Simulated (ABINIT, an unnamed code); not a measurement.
Two runs on Li2O (Fm-3m).

It takes space group Fm-3m (No. 225, cubic). The conventional cell has a = 4.610 Å, b = 4.610 Å, c = 4.610 Å, α = 90.00°, β = 90.00°, γ = 90.00°. Nearest to Li lie 4 O at 2.00 Å. Nearest to O lie 8 Li at 2.00 Å. Farther neighbours and most contacts between anions are not listed.

```xyz
3
Lattice="0.0000 2.3050 2.3050 2.3050 0.0000 2.3050 2.3050 2.3050 0.0000" Properties=species:S:1:pos:R:3 pbc="T T T"
Li    1.1525    1.1525    1.1525
Li    3.4575    3.4575    3.4575
O     0.0000    0.0000    0.0000
```

The cell and positions come from the Crystallography Open Database and are kept as given unless a step says otherwise.

The first (ABINIT, G0W0 on LDA, norm-conserving files, 4×4×4 mesh, 35 bands, screening to 141.5 eV, Godby-Needs plasmon pole) moved the gap on the mesh from 4.84 eV to 7.26 eV.

Q: What gap does the second give (unnamed code, G0W0 on LDA, norm-conserving files, 4×4×4 mesh, 35 bands, screening to 141.5 eV, contour deformation)?

7.27 eV, that is +0.01 eV from the first. These two treatments agree here; that need not hold for other pole counts or grids.

In the G0W0 run levels were corrected at 2 k points alone, so a gap called «on the mesh» is the least over those, and an edge elsewhere would be missed.

The 4×4×4 mesh is coarse for this cell (its supercell is 13 Å along the shortest edge). The RPA ε∞ on it, from the LDA start, is 2.83; such meshes misread the long-range screening, most where the gap is narrow.

Measured cost (LDA, Li2O, 3 atoms), on 1 thread of Arm Neoverse V1, shared host:

| program | run | k-mesh | cutoff | bands | empty bands | screening cutoff | frequencies | wall time |
| --- | --- | --- | --- | --- | --- | --- | --- | --- |
| unnamed code | G0W0 | 4×4×4 | 979.6 eV | – | 29 | 141.5 eV | contour deformation | 2.6 s |

Each time is that of one step. Some steps read the files of earlier runs, which need not all be listed here.

[Paths, hosts, dates, memory and timing lines, banners, echoed tables and standing remarks are left out of the program output.]

[Logs are printed without paths, hosts, clocks, repeated set-up lines and the standing remarks that a program may print on its own settings, such as how far it seeks lower states.]

[Runs of the session that timed out or met a known fault of the program may be left out.]

[Hosts, paths, dates, database ids (printed as entryN), source tags and the programs' standing remarks are cut or masked in the printed files.]

[G0W0 gaps are taken among the corrected bands and points alone; a level outside them can change the order at an edge.]

[Where the unnamed code stands beside ABINIT at settings called matched, ABINIT's density can come from a denser mesh and the files from another edition; pairs whose starting gaps differed by over 0.03 eV were left out, so agreement reads better than it is.]
